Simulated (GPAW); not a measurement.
**Energy-loss spectra of AgI at finite momentum**

What would EELS show for AgI at finite q? The cell comes from an older database entry, whose edges can differ from later determinations, mostly by under a per cent.

Method: DFT, LDA, plane-wave PAW (GPAW data sets), scalar-relativistic, linear-response TDDFT with the ALDA kernel, finite momentum transfer, in GPAW 26.7.0.

The database entry behind the starting cell differs from later determinations by our own check (about 0.3 % short), so it need not match the best structure at ambient conditions.

**1. The structure**

The structure is cubic, space group F-43m (No. 216). Conventional cell: a = 6.473 Å, b = 6.473 Å, c = 6.473 Å, α = 90.00°, β = 90.00°, γ = 90.00°. I has 4 Ag at 2.80 Å nearest. Ag has 4 I at 2.80 Å nearest. Farther neighbours and most contacts between anions are not listed.

Structure file:

```cif
data_structure
_symmetry_space_group_name_H-M 'F-43m'
_symmetry_Int_Tables_number 216
_cell_length_a 6.4730
_cell_length_b 6.4730
_cell_length_c 6.4730
_cell_angle_alpha 90.000
_cell_angle_beta 90.000
_cell_angle_gamma 90.000
_cell_volume 271.22
loop_
_atom_site_label
_atom_site_type_symbol
_atom_site_symmetry_multiplicity
_atom_site_Wyckoff_symbol
_atom_site_fract_x
_atom_site_fract_y
_atom_site_fract_z
_atom_site_occupancy
I1 I 4 c 0.25000 0.25000 0.25000 1
Ag1 Ag 4 a 0.00000 0.00000 0.00000 1
```

**2. Ground state**

First the ground state: is it a metal or has it a gap?

This step: DFT, LDA, plane-wave PAW (GPAW data sets), scalar-relativistic, ground state (GPAW 26.7.0).

File gs.py:

```python
from ase import Atoms
from ase.dft.bandgap import bandgap
from gpaw import GPAW, PW, FermiDirac

atoms = Atoms(['I', 'Ag'],
              cell=[[0.000000000000, 3.236500000000, 3.236500000000],
                    [3.236500000000, 0.000000000000, 3.236500000000],
                    [3.236500000000, 3.236500000000, 0.000000000000]],
              scaled_positions=[[0.750000000000, 0.750000000000, 0.750000000000],
                                [0.000000000000, 0.000000000000, 0.000000000000]],
              pbc=[True, True, True])
atoms.calc = GPAW(mode=PW(500), xc='LDA', kpts={'size': (6, 6, 6), 'gamma': True},
                  occupations=FermiDirac(0.05), maxiter=150, txt='gs.txt')
print('energy (eV)', atoms.get_potential_energy())
print('Fermi level (eV)', atoms.calc.get_fermi_level())
print('valence electrons', atoms.calc.get_number_of_electrons())
print('gap (eV)', bandgap(atoms.calc, output=None)[0])
print('direct gap (eV)', bandgap(atoms.calc, direct=True, output=None)[0])
atoms.calc.write('gs.gpw')
```

On the command line:

```
OMP_NUM_THREADS=1 python gs.py
```

Numbers of over 12 decimals in the logs are rounded to 6 here.

The log of the run:

```text
__  _  _
 | _ |_)|_||  |
 |__||  | ||/\| - 26.7.0

Versions:
  Python: 3.12.14
  ASE:    3.29.0
  Numpy:  2.5.5
  Scipy:  1.18.1
  Libxc:  7.0.0

Input parameters:
  mode=PW(ecut=500.0),
  kpts=MonkhorstPack(size=(6, 6, 6), gamma=True),
  maxiter=150,
  occupations=Occupations(name='fermi-dirac', width=0.05, fixmagmom=False),
  xc=XC(name='LDA')

Diagonalizing LCAO Hamiltonian
Converting LCAO to pw mode

[...]
|          4 |        -1.472 |     2.000 |
|          5 |        -1.472 |     2.000 |
[...]
|         14 |         8.463 |     0.000 |
|         15 |         8.463 |     0.000 |

Gap: 1.054 eV
Transition (v -> c):
  (s=0, k=0, n=11, [0.00, 0.00, 0.00]) -> (s=0, k=0, n=12, [0.00, 0.00, 0.00])
No difference between direct/indirect transitions

--- standard output ---
energy (eV) -6.187227
Fermi level (eV) 3.393835
valence electrons 24.0
gap (eV) 1.054118
direct gap (eV) 1.054118
[key lines of the parts left out:]
Converged in 8 steps
Free energy:      -6.187228
dipole moment: (-15.191883, -15.191883, -15.191883)  # |e|*Ang
```

It took 5.9 s on 1 thread of Arm Neoverse V2, shared host; peak memory 0.14 GiB.

This step gave:

| Property | Result |
| --- | --- |
| energy | -6.187 eV |
| Fermi energy | 3.394 eV |
| gap on the k-mesh | 1.054 eV |
| direct gap on the mesh | 1.054 eV |
| electrons | 24 |

There is a gap, 1.05 eV on this mesh (points off the mesh can give less).

**3. Bands for the response**

At the fixed density, many empty bands are solved on the mesh of the response, since the spectrum sums over them.

This step: DFT, LDA, plane-wave PAW (GPAW data sets), scalar-relativistic, bands at fixed density (GPAW 26.7.0).

File nscf.py:

```python
from ase.dft.bandgap import bandgap
from gpaw import GPAW, FermiDirac

calc = GPAW('gs.gpw').fixed_density(kpts={'size': (10, 10, 10), 'gamma': True}, nbands=52, convergence={'bands': 46},
                                    occupations=FermiDirac(0.001), txt='nscf.txt')
print('gap (eV)', bandgap(calc, output=None)[0])
print('direct gap (eV)', bandgap(calc, direct=True, output=None)[0])
print('top band over the Fermi level (eV)', min(calc.get_eigenvalues(kpt=k)[45] for k in range(len(calc.get_ibz_k_points()))) - calc.get_fermi_level())
calc.write('full.gpw', mode='all')
```

On the command line:

```
OMP_NUM_THREADS=1 python nscf.py
```

The log of the run:

```text
Diagonalizing LCAO Hamiltonian
Converting LCAO to pw mode
convergence criteria:
- Maximum integral of absolute [eigenst]ate change: 4e-08 eV^2 / valence electron
maximum number of iterations: 150

SCF iterations
|iter     |      energy | eigst |  dens |
|iter:   1||             | +3.63 |       |
|iter:   2||             | +2.23 |       |
|iter:   3||             | +1.19 |       |
[...]
|iter:  11||             | -6.65 |       |
|iter:  12||             | -7.35 |       |
|iter:  13||             | -7.87c|       |
SCF steps: 13
  __  _  _
 | _ |_)|_||  |
 |__||  | ||/\| - 26.7.0

Versions:
  Python: 3.12.14
  ASE:    3.29.0
  Numpy:  2.5.5
  Scipy:  1.18.1
  Libxc:  7.0.0

Input parameters:
  mode=PW(ecut=500.0),
  convergence={'bands': 46},
  gpts=array([24, 24, 24]),
  kpts=MonkhorstPack(size=(10, 10, 10), gamma=True),
  maxiter=150,
  nbands=52,
  occupations=Occupations(name='fermi-dirac', width=0.001, fixmagmom=False),
  parallel={},
  xc=XC(name='LDA')

--- standard output ---
gap (eV) 1.054118
direct gap (eV) 1.054118
top band over the Fermi level (eV) 31.695620
```

The job ended after 74 s (1 thread; peak memory 0.24 GiB).

**4. Loss with ALDA**

The adiabatic LDA kernel adds short-range exchange and correlation to the response; in crystals it binds no excitons.

This step: DFT, LDA, plane-wave PAW (GPAW data sets), scalar-relativistic, linear-response TDDFT with the ALDA kernel, finite momentum transfer (GPAW 26.7.0).

File eels.py:

```python
import numpy as np
from gpaw.response.df import DielectricFunction

df = DielectricFunction('full.gpw', frequencies={'type': 'nonlinear', 'domega0': 0.03, 'omega2': 8},
                        ecut=30,
                        eta=0.1,
                        nbands=46,
                        txt='df.txt')
for i, q_c in enumerate([[0.2000000000, 0.0000000000, 0.0000000000], [0.5000000000, 0.0000000000, 0.0000000000]]):
    df.get_eels_spectrum(xc='ALDA', q_c=np.array(q_c), filename=f'eels_{i}.csv')
```

On the command line:

```
OMP_NUM_THREADS=1 python eels.py
```

The log of the run:

```text
Using integrator: PointIntegrator
NonLinearFrequencyDescriptor(from 0.000 to 89.005 eV, 530 points)
Nonperiodic BCs:  [False False False]
Using integrator: PointIntegrator
NonLinearFrequencyDescriptor(from 0.000 to 89.005 eV, 530 points)
Nonperiodic BCs:  [False False False]

Calculating chi0 body with:
    Ground state adapter containing:
    Number of spins: 1
    Number of kpoints: 1000
    Number of irreducible kpoints: 47
    Number of completely occupied states: 12
    Number of partially occupied states: 12

    Linear response parametrization:
    q_c: [0.2, 0.0, 0.0]
    Number of frequency points: 530
    Planewave cutoff: 30.0
    Number of bands: 46
    Number of planewaves: 24
    Broadening (eta): 0.1

Integrating chi0 body.

Symmetries of q_c:
    Direct symmetries (Uq -> q): 6
    Indirect symmetries (TUq -> q): 0
In total 6 allowed symmetries.

220 groups of equivalent kpoints. 78.0% reduction.

Integral kind: spectral function
```

Elapsed: 31 s, on 1 thread; peak memory 0.41 GiB.

Read-outs, printed or worked out from the files:

```
centre of weight of the strongest loss peak in the window : 17.78 eV
```

The loss function −Im 1/ε(q,E) has structure finer than the step of the table below, so its rows give means over 1 eV, whole bins alone (the curve runs from 0 to 29.9 eV). Peaks (eV: height): q = 0.34 Å⁻¹ 12.5: 1.05, 17.4: 1.20, 18.4: 1.26, 20.1: 1.12; q = 0.84 Å⁻¹ 18.3: 0.985, 20.2: 1.04, 21.8: 0.967.

The momentum lies along (-0.58, 0.58, 0.58). The loss function −Im 1/ε(q,E) by energy loss; means over each step:

```csv
energy loss (eV),q = 0.34 Å⁻¹,q = 0.84 Å⁻¹
1,0.00170,7.8e-4
2,0.0151,0.00211
3,0.0431,0.00777
4,0.0887,0.0200
5,0.105,0.0780
6,0.146,0.113
7,0.162,0.160
8,0.244,0.210
9,0.424,0.281
10,0.472,0.388
11,0.608,0.488
12,0.890,0.508
13,0.957,0.574
14,0.885,0.621
15,0.811,0.661
16,0.932,0.690
17,1.09,0.856
18,1.10,0.945
19,1.01,0.883
20,1.02,1.00
21,0.941,0.884
22,0.883,0.862
23,0.842,0.779
24,0.758,0.712
25,0.666,0.730
26,0.622,0.669
27,0.562,0.571
28,0.580,0.563
29,0.541,0.545
```

**5. Loss at finite momentum**

The inverse dielectric function at finite momentum is what electrons and inelastic X-rays measure.

This step: DFT, LDA, plane-wave PAW (GPAW data sets), scalar-relativistic, RPA, finite momentum transfer (GPAW 26.7.0).

File eels.py:

```python
import numpy as np
from gpaw.response.df import DielectricFunction

df = DielectricFunction('full.gpw', frequencies={'type': 'nonlinear', 'domega0': 0.03, 'omega2': 8},
                        ecut=30,
                        eta=0.1,
                        nbands=46,
                        txt='df.txt')
for i, q_c in enumerate([[0.1000000000, 0.0000000000, 0.0000000000], [0.2000000000, 0.0000000000, 0.0000000000], [0.4000000000, 0.0000000000, 0.0000000000], [0.5000000000, 0.0000000000, 0.0000000000]]):
    df.get_eels_spectrum(xc='RPA', q_c=np.array(q_c), filename=f'eels_{i}.csv')
```

On the command line:

```
OMP_NUM_THREADS=1 python eels.py
```

The log of the run:

```text
Using integrator: PointIntegrator
NonLinearFrequencyDescriptor(from 0.000 to 89.005 eV, 530 points)
Nonperiodic BCs:  [False False False]
Using integrator: PointIntegrator
NonLinearFrequencyDescriptor(from 0.000 to 89.005 eV, 530 points)
Nonperiodic BCs:  [False False False]

Calculating chi0 body with:
    Ground state adapter containing:
    Number of spins: 1
    Number of kpoints: 1000
    Number of irreducible kpoints: 47
    Number of completely occupied states: 12
    Number of partially occupied states: 12

    Linear response parametrization:
    q_c: [0.1, 0.0, 0.0]
    Number of frequency points: 530
    Planewave cutoff: 30.0
    Number of bands: 46
    Number of planewaves: 24
    Broadening (eta): 0.1

Integrating chi0 body.

Symmetries of q_c:
    Direct symmetries (Uq -> q): 6
    Indirect symmetries (TUq -> q): 0
In total 6 allowed symmetries.

220 groups of equivalent kpoints. 78.0% reduction.

Integral kind: spectral function
```

Wall time 67 s (1 thread); peak memory 0.24 GiB.

The loss function −Im 1/ε(q,E) has structure finer than the step of the table below, so its rows give means over 1 eV, whole bins alone (the curve runs from 0 to 29.9 eV). Peaks (eV: height): q = 0.17 Å⁻¹ 12.5: 1.22, 17.4: 1.14, 18.5: 1.15, 20.1: 0.974; q = 0.34 Å⁻¹ 12.5: 1.05, 17.4: 1.12, 18.5: 1.17, 20.1: 0.982; q = 0.67 Å⁻¹ 18.3: 1.01; q = 0.84 Å⁻¹ 11.3: 0.523, 18.3: 0.900, 20.2: 0.927, 21.8: 0.870.

The momentum lies along (-0.58, 0.58, 0.58). Table of loss function −Im 1/ε(q,E) by energy loss; means over each step:

```csv
energy loss (eV),q = 0.17 Å⁻¹,q = 0.34 Å⁻¹,q = 0.67 Å⁻¹,q = 0.84 Å⁻¹
1,0.00413,0.00171,8.5e-4,7.1e-4
2,0.0358,0.0154,0.00240,0.00192
3,0.0573,0.0434,0.00898,0.00714
4,0.103,0.0885,0.0301,0.0178
5,0.105,0.106,0.0836,0.0649
6,0.161,0.152,0.121,0.104
7,0.185,0.168,0.156,0.139
8,0.250,0.243,0.191,0.179
9,0.441,0.430,0.316,0.251
10,0.511,0.483,0.418,0.359
11,0.670,0.615,0.517,0.458
12,0.991,0.901,0.612,0.472
13,1.05,0.957,0.660,0.533
14,0.905,0.889,0.730,0.595
15,0.812,0.801,0.738,0.649
16,0.944,0.909,0.777,0.657
17,1.06,1.03,0.892,0.791
18,1.04,1.02,0.965,0.875
19,0.940,0.936,0.872,0.801
20,0.882,0.906,0.915,0.889
21,0.844,0.858,0.835,0.801
22,0.800,0.794,0.784,0.786
23,0.824,0.772,0.725,0.725
24,0.710,0.690,0.657,0.650
25,0.606,0.607,0.654,0.668
26,0.576,0.567,0.598,0.630
27,0.546,0.530,0.531,0.545
28,0.566,0.548,0.523,0.531
29,0.556,0.539,0.518,0.522
```

**6. Outcome**

```yaml
centre_of_weight_of_the_strongest_loss_peak_in_the_window: 17.8 eV
```

In words: At q = 0.34 Å⁻¹ the loss function has distinct maxima near 12.5 eV, 17.3 eV, 18.4 eV and 20.1 eV. Heights and fine structure depend on the k-mesh and the broadening typed. Spin-orbit coupling is left out although heavy atoms are present. The window ends at 30 eV, and stronger loss can lie above it. Excitons are missing, and the LDA gap sets the onset of loss too low as a rule.

[Machine, clock and banner lines and Python warnings are left out of the logs.]

[Logs are printed without paths, hosts, clocks, repeated set-up lines and the standing remarks that a program may print on its own settings, such as how far it seeks lower states.]

[Hosts, paths, dates, database ids (printed as entryN), source tags and the programs' standing remarks are cut or masked in the printed files.]
